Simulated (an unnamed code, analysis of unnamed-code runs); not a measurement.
**Li3VO4 (Pmn2_1):V_O (site 2), energy along the line between two charge states (+1/0)**

How strongly does a change of charge at V_O (site 2) couple to the lattice of Li3VO4 (Pmn2_1)? We take a cell of 128 host atoms with 1 O taken out, with the states relaxed beforehand.

Program: the unnamed code. Level of theory: plane-wave PAW DFT, LDA; two charge states of a defect supercell on the line between their minima, with what follows for optical transitions and capture. Results are calculated unless marked as measured.

**1. Set-up**

The cell holds 127 atoms: 48 Li, 16 V and 63 O. Cell: a = 12.377 Å, b = 10.656 Å, c = 9.629 Å, α = 90.0°, β = 90.0°, γ = 90.0°. It derives from Li3VO4 (space group Pmn2_1). Nearest the centre at fractional (0.250, 0.568, 0.305): V8 at 1.90 Å, Li35 at 1.99 Å, Li34 at 2.00 Å, Li52 at 2.10 Å, O16 at 2.75 Å, O13 at 2.81 Å, O12 at 2.82 Å, Li37 at 2.90 Å.

Screening for the image-charge correction: ε∞ = (3.25, 3.13, 3.33), ε0 = (6.65, 6.29, 7.70), from a response run on this crystal (DFPT, PBEsol) at that run's own cell.

The cell's shortest repeat is 9.6 Å.

Found beforehand by place-levels on the two relaxed states: the level (+1/0) lies 2.66 eV above the valence top of a gap of 4.10 eV (LDA).

**2. Charge 0 at its own minimum**

This point is the zero of the line: the relaxed structure of the state that holds the electron.

cc1.q0.l0/input.yaml reads:

```yaml
crystal:
  lattice:
    - [12.37699277, 0.0, 0.0]
    - [0.0, 10.6562082, 0.0]
    - [0.0, 0.0, 9.62915564]
  atoms:
    - { symbol: Li, position: [0.12251572296, 0.33459889607, 0.005793956] }
    - { symbol: Li, position: [0.12579754662, 0.16779351318, 0.25630687572] }
[... 1 atom line left out ...]
    - { symbol: Li, position: [0.37590189977, 0.3345939665, 0.0057820561] }
[... 1 atom line left out ...]
    - { symbol: Li, position: [-0.00124663014, 0.4162456614, 0.25513693071] }
[... 1 atom line left out ...]
    - { symbol: V, position: [0.24921253162, 0.39803426383, 0.24536080519] }
[... 3 atom lines left out ...]
    - { symbol: O, position: [0.13128698492, 0.34193510854, 0.31076933821] }
    - { symbol: O, position: [0.36713008525, 0.34191974986, 0.31077854789] }
[... 1 atom line left out ...]
    - { symbol: O, position: [-0.00144734207, 0.43330163398, 0.05451610132] }
    - { symbol: O, position: [0.24921068373, 0.41885135694, 0.0714416309] }
    - { symbol: Li, position: [0.12193890374, 0.33367032927, 0.5070384039] }
[... 2 atom lines left out ...]
    - { symbol: Li, position: [0.37646340945, 0.33366638672, 0.50704926583] }
[... 10 atom lines left out ...]
    - { symbol: O, position: [-0.00204705531, 0.43286534152, 0.55626875295] }
    - { symbol: O, position: [0.24920308318, 0.41070091853, 0.57731803323] }
[... 1 atom line left out ...]
    - { symbol: Li, position: [0.11877195134, 0.66664141848, 0.25116752004] }
    - { symbol: Li, position: [0.37962968042, 0.66664618044, 0.25117501182] }
[... 1 atom line left out ...]
    - { symbol: Li, position: [0.24920753008, 0.58638005963, 0.0047440619] }
[... 1 atom line left out ...]
    - { symbol: V, position: [-0.00164324792, 0.58506559911, -0.00041717525] }
    - { symbol: V, position: [0.24919850327, 0.91371181345, 0.25060660761] }
    - { symbol: O, position: [0.11191480231, 0.66122471686, 0.05500461023] }
    - { symbol: O, position: [-0.00273772299, 0.58625351001, 0.32469981102] }
    - { symbol: O, position: [0.38649244355, 0.6612314348, 0.05501607583] }
    - { symbol: O, position: [0.1358527365, 0.83651943069, 0.30522931397] }
    - { symbol: O, position: [0.36254812751, 0.83652389107, 0.30523230507] }
[... 1 atom line left out ...]
    - { symbol: O, position: [0.2491991673, 0.91425599172, 0.07429884812] }
    - { symbol: Li, position: [0.12305252898, 0.83317368173, 0.5054246788] }
[... 2 atom lines left out ...]
    - { symbol: Li, position: [0.37533227681, 0.83317403197, 0.50542849002] }
    - { symbol: Li, position: [0.24919982495, 0.58068704097, 0.52279538549] }
[... 1 atom line left out ...]
    - { symbol: V, position: [-0.00127680679, 0.58443636662, 0.50098268243] }
[... 1 atom line left out ...]
    - { symbol: O, position: [0.11363269729, 0.65947302274, 0.55449039701] }
[... 1 atom line left out ...]
    - { symbol: O, position: [0.38477421811, 0.65947260563, 0.55449352894] }
[... 10 atom lines left out ...]
    - { symbol: Li, position: [0.49965942, 0.41623636051, 0.25514962639] }
[... 8 atom lines left out ...]
    - { symbol: O, position: [0.49985857264, 0.43330704627, 0.05452137288] }
[... 15 atom lines left out ...]
    - { symbol: O, position: [0.50045328657, 0.43286517844, 0.55627879528] }
[... 7 atom lines left out ...]
    - { symbol: V, position: [0.50005198071, 0.58507268064, -0.00040488605] }
[... 2 atom lines left out ...]
    - { symbol: O, position: [0.5011423743, 0.58624481656, 0.32469920688] }
[... 12 atom lines left out ...]
    - { symbol: V, position: [0.49968001175, 0.58443217397, 0.50098279631] }
[... 8 atom lines left out ...]
    - { symbol: O, position: [0.74920068617, 0.91447016983, 0.57456869664] }
  host:
    repeats: [2, 2, 2]
    atoms:
      - { symbol: Li, position: [0.247425, 0.66717686, 0.01086476] }
      - { symbol: Li, position: [0.252575, 0.33282314, 0.51086476] }
      # ... 14 more atoms of the perfect host
basis:
  ecutwfc: 420
  xc_grid: 2
hamiltonian:
  xc: lda
kpoints:
  mp_grid: { grid: [1, 1, 1] }
scf:
  occupations: { method: fermi_dirac, width: 0.01 }
  max_iter: 100
output:
  forces: true
  charged_corrections:
    epsilon: [3.25, 3.13, 3.33]
    static_epsilon: [6.65, 6.29, 7.7]
    defect_position: [0.25, 0.567644, 0.305013]
  eigenvalues: true
checkpoint:
  read: "../q0.relax_smeared.run"
  write: "../cc1.q0.l0.run"
  compress: false
  write_wavefunctions: false
  write_every: 100000
```

Started as:

```
$ dft run input.yaml --threads 4 --pin off --max-ram 7536MiB --backend cpu --events-out ev --progress --plain --runs-dir out
```

Numbers of over 12 decimals in the logs are rounded to 6 here.

Output:

```text
[... repeated set-up lines and file paths are left out, and long positions are rounded to six places ...]
Warning: at least one further symmetry operation maps every atom of the structure, as the run holds it, onto an atom to within 2.24e-5 (fractional), and is not used: no operation is sought that the atoms, as the run holds them, miss by more than 2.00e-5, [...]
Engine: dft, x86_64-unknown-linux-gnu
Pseudopotentials: kind: paw
Pseudopotential: Li, paw, valence charge 3, recommended cutoff 420 eV (normal), Li.paw
Pseudopotential: V, paw, valence charge 13, recommended cutoff 420 eV (normal), V.paw
Pseudopotential: O, paw, valence charge 6, recommended cutoff 420 eV (normal), O.paw
Functional definition: SPW92
  exchange = slater_x
  correlation = pw_c
Crystal: 127 atoms, lattice volume = 1270.007 Å³
Basis set: ecut = 420 eV, 24799 PW (Γ), exchange–correlation on 180×144×144 points (8 copies of the dense FFT grid, shifted against one another)
Bands: 492, of which v1, the nominal top of the filled ones, is band 365 counted from 1 (364 counted from 0)
Symmetry: 1 space group operations
Space group: P1 (ITA 1), of the structure as read, at distance tolerance 1.1e-4 Å
k-points: 1
Non-local potential: Li, projectors of the file, l = 0: 3, l = 1: 2, l = 2: 1
Non-local potential: V, projectors of the file, l = 0: 3, l = 1: 2, l = 2: 3, l = 3: 1
Non-local potential: O, projectors of the file, l = 0: 2, l = 1: 2, l = 2: 1
PAW form: soft (Blöchl's): semilocal exchange-correlation on the pseudo side does not see the compensation charge
PAW frozen core: V, regenerated for the run's functional, and the local potential with it (the file was generated under x = pbe(κ = 0.804, μ = 0.219515), c = pbe(β = 0.066725))
PAW frozen core: O, regenerated for the run's functional, and the local potential with it (the file was generated under x = pbe(κ = 0.804, μ = 0.219515), c = pbe(β = 0.066725))
PAW one-centre angular grid: Li, 110 points (default); XC on 64 Gauss nodes
PAW one-centre angular grid: V, 590 points (default); XC on 64 Gauss nodes
PAW one-centre angular grid: O, 110 points (default); XC on 64 Gauss nodes
Initial density: read from a saved state, or passed on in memory by an earlier SCF of this step, an earlier step, the calling program or the single point that the run made first
Stability of the state it starts from, as read at its close in the unpolarized treatment: not read negative (Ritz values of 1 − χ₀K, real part plus size of imaginary part, from 1.0 to 1.2, by its mixing steps under no symmetry)
Initial wavefunctions: those read from a saved state, or passed on in memory by an earlier step or the calling program
Functional: x = slater, c = lda
SCF iter   1: F=—  HF=-90573.333286 eV  |F-HF|=—  |Δ(HF+E_count)|=         —  Δρ=9.00e-7  dr2=1.06e-8  ethr=4.59e-12  ⟨swp⟩=4.0  Hψ=1225  notcnv=0
preconditioner: auto → Resta (q_TF=auto, 2.488 Å⁻¹)  ε∞=4.9  [insulator: Δε(μ)=1.103 eV  Ē_g=11.864 eV  σ=0.010 eV  W_gap=1.00  n_scr=334 (ndim 8)  ℏωp=23.4 eV  f_vac=0.026  D(μ)=0.00/eV (n_scr^D=0)  ε∞_Penn≈4.9]
SCF iter   2: F=-90573.333286 eV  HF=-90573.333286 eV  |F-HF|=6.45e-9  |Δ(HF+E_count)|=   1.32e-9  Δρ=8.07e-7  dr2=9.29e-9  ethr=1.45e-12  ⟨swp⟩=3.0  Hψ=1090  notcnv=0
SCF 1 converged in 2 iterations: F = -90573.333286 eV  dr2 = 9.29e-9
  greatest PAW one-centre occupation: 1.000 electrons in one spin orbital (limit 2), on the Li atom at site 19 (counted from 0), in its partial waves of l = 0
SCF converged after 2 iterations
Free energy (F): -90573.333286 eV
Harris-Foulkes:  -90573.333286 eV  (|F-HF|=6.45e-9)
Internal energy: -90573.333286 eV  (E = F + TS)
E sigma→0 (E₀):  -90573.333286 eV
Fermi energy:    6.778916 eV
--- Per-component energies (eV) ---
  E_band       = -9620.145911
  E_kinetic    = 17504.006937
  E_local      = -56716.980445  (includes V_loc(G=0)·N_el)
  E_nonlocal   = 841.998656
  E_hartree    = 21978.604946
  E_xc         = -7176.451218
  E_vxc        = -9215.681715  (∫ρ·V_xc dr)
  E_paw        = -27112.318022  (= ΣΔE_a)
  E_vpaw       = -5990.864310  (= ΣTr[D̂ρ^β])
  E_aug_tail   = 0.160869  (compensation charges beyond the density's cutoff)
  E_ewald      = -39903.999461
  E_core_change = 11.644450  (= ΣΔE_core)
  E_smearing   = -0.000000  (= −TS)
  E_closure    = -0.000000  (closes the sum)
  Σ components = -90573.333286   (vs F -90573.333286, Δ=0.00e0)
--- Forces (eV/Å), atoms counted from 1 ---
  atom   1  Li    -0.00037772    -0.00065749    -0.00090916
  atom   2  Li    -0.00016007     0.00062030    -0.00007617
  [... 5 atoms left out ...]
  atom   8  V     -0.00032036    -0.00046453     0.00230156
  [... 3 atoms left out ...]
  atom  12  O     -0.00044498    -0.00011501     0.00067347
  atom  13  O      0.00020341     0.00030242     0.00057325
  [... 2 atoms left out ...]
  atom  16  O      0.00011012     0.00035560    -0.00078931
  [... 17 atoms left out ...]
  atom  34  Li    -0.00042032     0.00125283    -0.00022605
  atom  35  Li     0.00067865     0.00107455    -0.00015252
  [... 1 atom left out ...]
  atom  37  Li    -0.00005310     0.00034784     0.00005978
  [... 14 atoms left out ...]
  atom  52  Li     0.00027217     0.00038266    -0.00460245
  [... 3 atoms left out ...]
  atom  56  O      0.00039602    -0.00024654    -0.00006722
  [... 1 atom left out ...]
  atom  58  O     -0.00093952    -0.00015265    -0.00010403
  [... 69 atoms left out ...]
  max |Σ_I F_I| component: 1.39e-5 eV/Å
--- Band table (eV) ---
  k-point 0: bands = ["-59.2219", "-59.2217", "-59.2029", "-59.2026", [... 484 left out ...] "14.1572", "14.2364", "14.2585", "14.2661"]
```

Run time: 5.2 s. Hardware: 4 threads of Intel Xeon 6975P-C (Granite Rapids), shared host; peak memory 1.9 GiB; 18 s of CPU time.

**3. Points between and beyond the minima**

To see how much energy the lattice takes up, both states are solved on one line of structures that joins their minima and runs past them.

Structures on the straight line R(λ) = R₀ + λ (R₁ − R₀), with the centre of mass held: λ = 0 is the minimum of charge 0, λ = 1 that of charge +1. Each run starts from a saved state.

One of them, charge +1, moment 1, at λ = -1:

The input cc1.qp1_M1.lm1/input.yaml repeats cc1.q0.l0/input.yaml but for the atoms, which stand at λ = -1, and these sections:

```yaml
total_charge: 1
magnetization:
  spin_polarized: true
  initial_magnetization: 1
  spin_locking: { lock_magnetization: hard }
output:
  forces: true
  charged_corrections:
    epsilon: [3.25, 3.13, 3.33]
    static_epsilon: [6.65, 6.29, 7.7]
    defect_position: [0.25, 0.567644, 0.305013]
checkpoint:
  read: "../qp1_M1.relax_smeared.run"
  write: "../cc1.qp1_M1.lm1.run"
  compress: false
  write_wavefunctions: false
  write_every: 100000
```

Output:

```text
[...]
Warning: checkpoint.read: the run can stay near the saved state's solution: 127 site(s) moved relative to the saved geometry (max |Δs| = 8.024e-2 fractional); [...]
[...]
Crystal: 127 atoms, lattice volume = 1270.007 Å³
Basis set: ecut = 420 eV, 24799 PW (Γ), exchange–correlation on 180×144×144 points (8 copies of the dense FFT grid, shifted against one another)
[...]
E_corr1          = +0.572563  (monopole, q²α_M/2ε̄L, of the cell on which ε is isotropic)
  F Makov-Payne    = n/a  (the rows are of the electrons' constant alone; dft place-levels tells what screens the charge)
  no potential alignment in this run, which stands beside a crystal: run the host's input off dft write-host-input, and read the two finished runs by dft place-levels (neither reads a slab, a wire or a sheet, whose cell leaves a vacuum)
--- Band table (eV) ---
[...]
[key lines of the parts left out:]
SCF converged after 15 iterations
Magnetization: 1.0000 μB (365.0000 up, 364.0000 down)
Free energy (F): -90577.202491 eV
Fermi energy:    3.714883 (↑ 4.172315, ↓ 3.711493) eV
```

Wall time 28 s (4 threads); peak memory 3.4 GiB; 1.8 min of CPU time.

One of them, charge 0, at λ = -1:

The input cc1.q0.lm1/input.yaml has the atoms of cc1.qp1_M1.lm1/input.yaml; these sections differ:

```yaml
checkpoint:
  read: "../q0.relax_smeared.run"
  write: "../cc1.q0.lm1.run"
  compress: false
  write_wavefunctions: false
  write_every: 100000
```

Left out against it: total_charge and magnetization.

Output:

```text
[...]
Crystal: 127 atoms, lattice volume = 1270.007 Å³
Basis set: ecut = 420 eV, 24799 PW (Γ), exchange–correlation on 180×144×144 points (8 copies of the dense FFT grid, shifted against one another)
Bands: 492, of which v1, the nominal top of the filled ones, is band 365 counted from 1 (364 counted from 0)
Symmetry: 1 space group operations
[...]
k-points: 1
[...]
atom  35  Li     0.80732647     0.47364830    -0.22635426
  [... 1 atom left out ...]
  atom  37  Li    -0.00055255     0.38658008    -0.43191269
  [... 14 atoms left out ...]
  atom  52  Li     0.00086831     0.03209488     1.06144917
  [... 3 atoms left out ...]
  atom  56  O      0.19840948    -0.17423101    -0.24885173
  [... 1 atom left out ...]
  atom  58  O     -0.19823780    -0.17450200    -0.24647385
  [... 69 atoms left out ...]
  max |Σ_I F_I| component: 1.64e-5 eV/Å
--- Band table (eV) ---
[...]
[key lines of the parts left out:]
SCF converged after 13 iterations
Free energy (F): -90572.693330 eV
Fermi energy:    5.989859 eV
```

Run time: 12 s. Hardware: 4 threads; peak memory 2 GiB; 45 s of CPU time.

All points, each state counted from its own lowest energy (eV):

| λ | Q (amu½ Å) | charge +1, moment 1 | charge 0 |
| --- | --- | --- | --- |
| -1 | -1.907 | 2.2770 | 0.6400 |
| -0.5 | -0.954 | 1.2052 | 0.1453 |
| 0 | 0.000 | 0.5068 | 0.0000 |
| 0.25 | 0.477 | 0.2790 | 0.0312 |
| 0.5 | 0.954 | 0.1222 | 0.1172 |
| 0.75 | 1.430 | 0.0304 | 0.2494 |
| 1 | 1.907 | 0.0000 | 0.4222 |
| 1.5 | 2.861 | 0.1328 | 0.8949 |
| 2 | 3.815 | 0.6207 | 1.6294 * |

A star marks a point that may lie on another electronic state: levels at the Fermi energy are partly filled, the spin density has changed much against the state's minimum, or the energy drops under the curve of the other points.

The 18 points took 5.9 min together, 22 s each at the median.

On a common scale the upper curve is charge +1 with an electron at the conduction bottom, so its minimum is set 1.45 eV (gap less level) over that of charge 0.

**4. Analysis of the line**

Each curve is fitted by a parabola E = ½ Ω² Q² through its own minimum; ħΩ is the phonon energy of the one effective mode and S = relaxation energy / ħΩ its Huang–Rhys factor.

Starred points are left out of the fits.

ΔQ = 1.907 amu½ Å, ΔR = 0.639 Å, so the mode's mass is 8.9 amu. Point groups read at 0.1 Å tolerance: m (lower state), m (upper state).

| state | ħΩ (meV) | relaxation energy (eV) | S | largest miss of the parabola (meV) |
| --- | --- | --- | --- | --- |
| charge +1, moment 1 | 35.9 | 0.507 | 14.12 | 60.5 |
| charge 0 | 31.7 | 0.422 | 13.32 | 202.6 |

The fit is rough: for the upper state it misses by up to 60 meV, the two points next to the minimum give ħΩ = 34 meV, and relaxation energy and ΔQ alone give 34 meV; for the lower state it misses by up to 203 meV, the two points next to the minimum give ħΩ = 36 meV, and relaxation energy and ΔQ alone give 31 meV.

Move from the lower to the upper state's minimum by atom:

| atom | x (Å) | y (Å) | z (Å) | size |
| --- | --- | --- | --- | --- |
| Li52 | 0.000 | 0.108 | 0.388 | 0.403 |
| Li34 | -0.183 | 0.182 | -0.066 | 0.266 |
| Li35 | 0.182 | 0.181 | -0.066 | 0.265 |
| O61 | 0.000 | 0.013 | -0.114 | 0.115 |
| Li37 | 0.000 | 0.026 | -0.098 | 0.101 |
| Li49 | -0.052 | 0.033 | 0.018 | 0.064 |
| Li50 | 0.051 | 0.033 | 0.018 | 0.063 |
| O32 | 0.000 | 0.014 | -0.060 | 0.062 |
| O45 | 0.010 | 0.057 | 0.014 | 0.060 |
| O44 | -0.009 | 0.057 | 0.014 | 0.059 |
| Li3 | 0.033 | -0.046 | -0.008 | 0.057 |
| Li2 | -0.033 | -0.046 | -0.008 | 0.057 |

**5. Vertical changes of charge, corrected**

In an optical transition the ions can't follow, so only the electrons screen the change of charge; place-levels corrects the end points with that in mind.

cc1.vertical.yaml reads:

```yaml
host:
  run: host.point.run
states: [qp1_M1.point.run, q0.point.run]
geometry_from:
  qp1_M1.point.run: qp1_M1.relax_smeared.run
  q0.point.run: q0.relax_smeared.run
  host.point.run: host.relax.run
  cc1.qp1_M1.l1.run: qp1_M1.relax_smeared.run
  cc1.q0.l0.run: q0.relax_smeared.run
chemical_potentials:
  O:
    energy: -552.351713
    dataset: "<sha256 of the dataset>"
epsilon: [3.25, 3.13, 3.33]
static_epsilon: [6.65, 6.29, 7.7]
vertical:
  - { from: cc1.qp1_M1.l1.run, to: cc1.q0.l1.run, alignment: { sites: { defect_position: [0.25, 0.567644, 0.305013] } } }
  - { from: cc1.q0.l0.run, to: cc1.qp1_M1.l0.run, alignment: { sites: { defect_position: [0.25, 0.567644, 0.305013] } } }
```

Started as:

```
$ dft place-levels cc1.vertical.yaml -- --threads 4 --pin off --max-ram 7536MiB
```

Output:

```text
[...]
(+1/0) 2.658 eV above the valence edge, 1.445 eV under the conduction edge
formation energy of charge +1: +3.356 eV with the Fermi level at the valence edge
formation energy of charge 0: +6.013 eV with the Fermi level at the valence edge
vertical +1 to 0: -0.745 eV against the conduction edge, +3.358 eV against the valence edge
  from vertical[0].from (cc1.qp1_M1.l1.run) to vertical[0].to (cc1.q0.l1.run): correction +0.086 eV (with +0.001 eV of the moments' energy among images, +0.006 omitted), at epsilon [3.25, 3.13, 3.33], the first's at [6.65, 6.29, 7.7]; [...]
  one-particle level at charge +1: +2.352 eV over the valence edge, correction -0.436 eV
  of that level: its mesh has one k-point along a cell vector, or a list of points, so that it can be tenths of an eV off: output.eigenstates.nscf_kmesh removes part of the error, and two divisions an axis in kpoints.mp_grid remove most of it
  one-particle level at charge 0: +4.218 eV over the valence edge, correction +0.607 eV
[...]
charge 0: +0.000 eV for its dipole among its images, +0.001 omitted
  of states[0] (qp1_M1.point.run): how wide its charge is, is not read beside other atoms or cores, and a band state would take no correction. [...]
  of states[1] (q0.point.run): its only k-point is the zone centre, where a defect's energies can be off by tenths of an eV or more: see "From the zone centre to a mesh" in the quickstart
  of vertical[0].from (cc1.qp1_M1.l1.run): its only k-point is the zone centre, where a defect's energies can be off by tenths of an eV or more: see "From the zone centre to a mesh" in the quickstart; stability_check_not_made
  of vertical[0].to (cc1.q0.l1.run): its only k-point is the zone centre, where a defect's energies can be off by tenths of an eV or more: see "From the zone centre to a mesh" in the quickstart
  of vertical[1].from (cc1.q0.l0.run): its only k-point is the zone centre, where a defect's energies can be off by tenths of an eV or more: see "From the zone centre to a mesh" in the quickstart
  of vertical[1].to (cc1.qp1_M1.l0.run): its only k-point is the zone centre, where a defect's energies can be off by tenths of an eV or more: see "From the zone centre to a mesh" in the quickstart; stability_check_not_made
```

Run time: 0.31 s. Hardware: 4 threads.

Vertical changes of charge, corrected (eV). The first two columns give the cost with the electron taken from or given to that edge; the vertical level is the first column, with its sign turned where an electron leaves. One-particle levels count from the valence top, with their correction in brackets; a star marks one that the program finds not clear of the host's bands.

| charges | cost, electron at the valence top | cost, electron at the conduction bottom | correction | one-particle level, first charge | second charge |
| --- | --- | --- | --- | --- | --- |
| +1 to 0 | 3.36 | -0.75 | 0.09 | 2.35 (-0.44) | 4.22 (+0.61) * |
| 0 to +1 | -1.85 | 2.25 | 0.49 | 2.99 (+0.06) | 0.71 (-1.03) |

(Continued in part 2 of 2.)

[Logs are printed without paths, hosts, clocks, repeated set-up lines and the standing remarks that a program may print on its own settings, such as how far it seeks lower states.]

[Hosts, paths, dates, database ids (printed as entryN), source tags and the programs' standing remarks are cut or masked in the printed files.]

[For some hosts the program warned that the k-mesh of the response run may be too coarse for force constants and the static dielectric constant; such warnings are not shown here.]
